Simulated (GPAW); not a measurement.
## Sn: plasmons and their dispersion

Aim: the loss function of Sn against energy and momentum transfer, as electron energy-loss or inelastic X-ray scattering sees it. The cell comes from an older database entry, whose edges can differ from later determinations, mostly by under a per cent.

Main program and level: GPAW 26.7.0; DFT, PBE, plane-wave PAW (GPAW data sets), scalar-relativistic, RPA, finite momentum transfer.

The database entry behind the starting cell differs from later determinations by our own check (about 0.15 % long, nanocrystals), so it need not match the best structure at ambient conditions.

### Step 1. The starting structure

The structure is tetragonal, space group I4_1/amd (No. 141). The conventional cell has a = 5.839 Å, b = 5.839 Å, c = 3.188 Å, α = 90.00°, β = 90.00°, γ = 90.00°. Nearest to Sn lie 6 Sn at 3.03 to 3.19 Å.

As a file:

```cif
data_structure
_symmetry_space_group_name_H-M 'P 1'
_symmetry_Int_Tables_number 1
_cell_length_a 4.4259
_cell_length_b 4.4259
_cell_length_c 4.4259
_cell_angle_alpha 97.451
_cell_angle_beta 97.451
_cell_angle_gamma 137.787
_cell_volume 54.34
loop_
_atom_site_label
_atom_site_type_symbol
_atom_site_fract_x
_atom_site_fract_y
_atom_site_fract_z
_atom_site_occupancy
Sn1 Sn 0.75000 0.25000 0.50000 1
Sn2 Sn 0.00000 0.00000 0.00000 1
```

### Step 2. Bands for the response

The response needs many more empty bands than the density does.

This step: DFT, PBE, plane-wave PAW (GPAW data sets), scalar-relativistic, bands at fixed density (GPAW 26.7.0).

Contents of nscf.py:

```python
from ase.dft.bandgap import bandgap
from gpaw import GPAW, FermiDirac

calc = GPAW('gs.gpw').fixed_density(kpts={'size': (15, 15, 15), 'gamma': True}, nbands=61, convergence={'bands': 55},
                                    occupations=FermiDirac(0.05), txt='nscf.txt')
print('gap (eV)', bandgap(calc, output=None)[0])
print('direct gap (eV)', bandgap(calc, direct=True, output=None)[0])
print('top band over the Fermi level (eV)', min(calc.get_eigenvalues(kpt=k)[54] for k in range(len(calc.get_ibz_k_points()))) - calc.get_fermi_level())
calc.write('full.gpw', mode='all')
```

Started as:

```bash
> OMP_NUM_THREADS=1 python nscf.py
```

Numbers of over 12 decimals in the logs are rounded to 6 here.

The log of the run:

```text
Diagonalizing LCAO Hamiltonian
Converting LCAO to pw mode
convergence criteria:
- Maximum integral of absolute [eigenst]ate change: 4e-08 eV^2 / valence electron
maximum number of iterations: 150

SCF iterations
|iter     |      energy | eigst |  dens |
|iter:   1||             | +3.74 |       |
|iter:   2||             | +2.45 |       |
|iter:   3||             | +1.33 |       |
[...]
|iter:  13||             | -6.78 |       |
|iter:  14||             | -7.18 |       |
|iter:  15||             | -7.49c|       |
SCF steps: 15
  __  _  _
 | _ |_)|_||  |
 |__||  | ||/\| - 26.7.0

Versions:
  Python: 3.12.14
  ASE:    3.29.0
  Numpy:  2.5.5
  Scipy:  1.18.1
  Libxc:  7.0.0

Input parameters:
  mode=PW(ecut=500.0),
  convergence={'bands': 55},
  gpts=array([24, 24, 24]),
  kpts=MonkhorstPack(size=(15, 15, 15), gamma=True),
  maxiter=150,
  nbands=61,
  occupations=Occupations(name='fermi-dirac', width=0.05, fixmagmom=False),
  parallel={},
  xc=XC(name='PBE')

--- standard output ---
gap (eV) 0.0
direct gap (eV) 0.0
top band over the Fermi level (eV) 37.475738
```

The job ended after 13 min (1 thread of Arm Neoverse V1, shared host; peak memory 0.61 GiB).

### Step 3. Loss at finite momentum

The inverse dielectric function at finite momentum is what electrons and inelastic X-rays measure.

This step: DFT, PBE, plane-wave PAW (GPAW data sets), scalar-relativistic, RPA, finite momentum transfer (GPAW 26.7.0).

Contents of eels.py:

```python
import numpy as np
from gpaw.response.df import DielectricFunction

df = DielectricFunction('full.gpw', frequencies={'type': 'nonlinear', 'domega0': 0.03, 'omega2': 8},
                        ecut=50,
                        eta=0.15,
                        nbands=55,
                        txt='df.txt')
for i, q_c in enumerate([[0.0666666667, 0.0000000000, 0.0000000000], [0.1333333333, 0.0000000000, 0.0000000000], [0.2000000000, 0.0000000000, 0.0000000000], [0.2666666667, 0.0000000000, 0.0000000000], [0.3333333333, 0.0000000000, 0.0000000000], [0.4000000000, 0.0000000000, 0.0000000000]]):
    df.get_eels_spectrum(xc='RPA', q_c=np.array(q_c), filename=f'eels_{i}.csv')
```

Started as:

```bash
> OMP_NUM_THREADS=1 python eels.py
```

The log of the run:

```text
Using integrator: PointIntegrator
NonLinearFrequencyDescriptor(from 0.000 to 65.392 eV, 498 points)
Nonperiodic BCs:  [False False False]
Using integrator: PointIntegrator
NonLinearFrequencyDescriptor(from 0.000 to 65.392 eV, 498 points)
Nonperiodic BCs:  [False False False]
Using integrator: PointIntegrator

Calculating chi0 body with:
    Ground state adapter containing:
    Number of spins: 1
    Number of kpoints: 3375
    Number of irreducible kpoints: 288
    Number of completely occupied states: 12
    Number of partially occupied states: 16

    Linear response parametrization:
    q_c: [0.0666666667, 0.0, 0.0]
    Number of frequency points: 498
    Planewave cutoff: 50.0
    Number of bands: 55
    Number of planewaves: 45
    Broadening (eta): 0.15

Integrating chi0 body.

Symmetries of q_c:
    Direct symmetries (Uq -> q): 2
    Indirect symmetries (TUq -> q): 0
In total 2 allowed symmetries.

1800 groups of equivalent kpoints. 46.666667% reduction.

Integral kind: spectral function
```

The job ended after 33 min (1 thread; peak memory 0.28 GiB).

Numbers from this step:

- centre of weight of the strongest loss peak in the window: 14.04 eV

The loss function −Im 1/ε(q,E) has structure finer than the step of the table below, so its rows give means over 2.5 eV, whole bins alone (the curve runs from 0 to 36 eV). Peaks (eV: height): q = 0.15 Å⁻¹ 14.13: 5.80; q = 0.30 Å⁻¹ 14.31: 5.12; q = 0.45 Å⁻¹ 14.87: 4.87; q = 0.60 Å⁻¹ 15.73: 4.55; q = 0.75 Å⁻¹ 16.44: 4.51.

The momentum lies along (0.00, 0.48, 0.88); sum at mesh points, not converged in k. The loss function −Im 1/ε(q,E) by energy loss; means over each step:

| energy loss (eV) | q = 0.15 Å⁻¹ | q = 0.30 Å⁻¹ | q = 0.45 Å⁻¹ | q = 0.60 Å⁻¹ | q = 0.75 Å⁻¹ | q = 0.90 Å⁻¹ |
| --- | --- | --- | --- | --- | --- | --- |
| 2.5 | 0.0247 | 0.0292 | 0.0401 | 0.0501 | 0.0562 | 0.0595 |
| 5.0 | 0.0556 | 0.0566 | 0.0642 | 0.0823 | 0.0936 | 0.103 |
| 7.5 | 0.117 | 0.122 | 0.130 | 0.140 | 0.163 | 0.177 |
| 10.0 | 0.398 | 0.357 | 0.328 | 0.336 | 0.339 | 0.319 |
| 12.5 | 2.32 | 1.87 | 1.27 | 0.750 | 0.517 | 0.471 |
| 15.0 | 3.27 | 3.49 | 3.65 | 3.26 | 1.89 | 0.820 |
| 17.5 | 0.394 | 0.509 | 0.724 | 1.26 | 2.38 | 2.78 |
| 20.0 | 0.118 | 0.129 | 0.151 | 0.192 | 0.288 | 0.578 |
| 22.5 | 0.281 | 0.283 | 0.294 | 0.310 | 0.340 | 0.396 |
| 25.0 | 0.325 | 0.325 | 0.325 | 0.331 | 0.342 | 0.364 |
| 27.5 | 0.312 | 0.312 | 0.312 | 0.313 | 0.318 | 0.331 |
| 30.0 | 0.219 | 0.220 | 0.218 | 0.217 | 0.219 | 0.222 |
| 32.5 | 0.193 | 0.191 | 0.190 | 0.191 | 0.193 | 0.194 |

### Step 4. Summary of results

```
centre of weight of the strongest loss peak in the window (loss at finite momentum, q = 0.15 per Å) : 14.0 eV
```

At q = 0.15 Å⁻¹ the loss function has distinct maxima near 14.1 eV. Loss at finite momentum: the centre of weight of the main loss peak, taken over the points above half height, moves from 14.0 eV at q = 0.15 Å⁻¹ to 17.5 eV at 0.90 Å⁻¹. Heights and fine structure depend on the k-mesh and the broadening typed. The window ends at 36 eV, and stronger loss can lie above it. 

[Machine, clock and banner lines and Python warnings are left out of the logs.]

[Logs are printed without paths, hosts, clocks, repeated set-up lines and the standing remarks that a program may print on its own settings, such as how far it seeks lower states.]

[Hosts, paths, dates, database ids (printed as entryN), source tags and the programs' standing remarks are cut or masked in the printed files.]
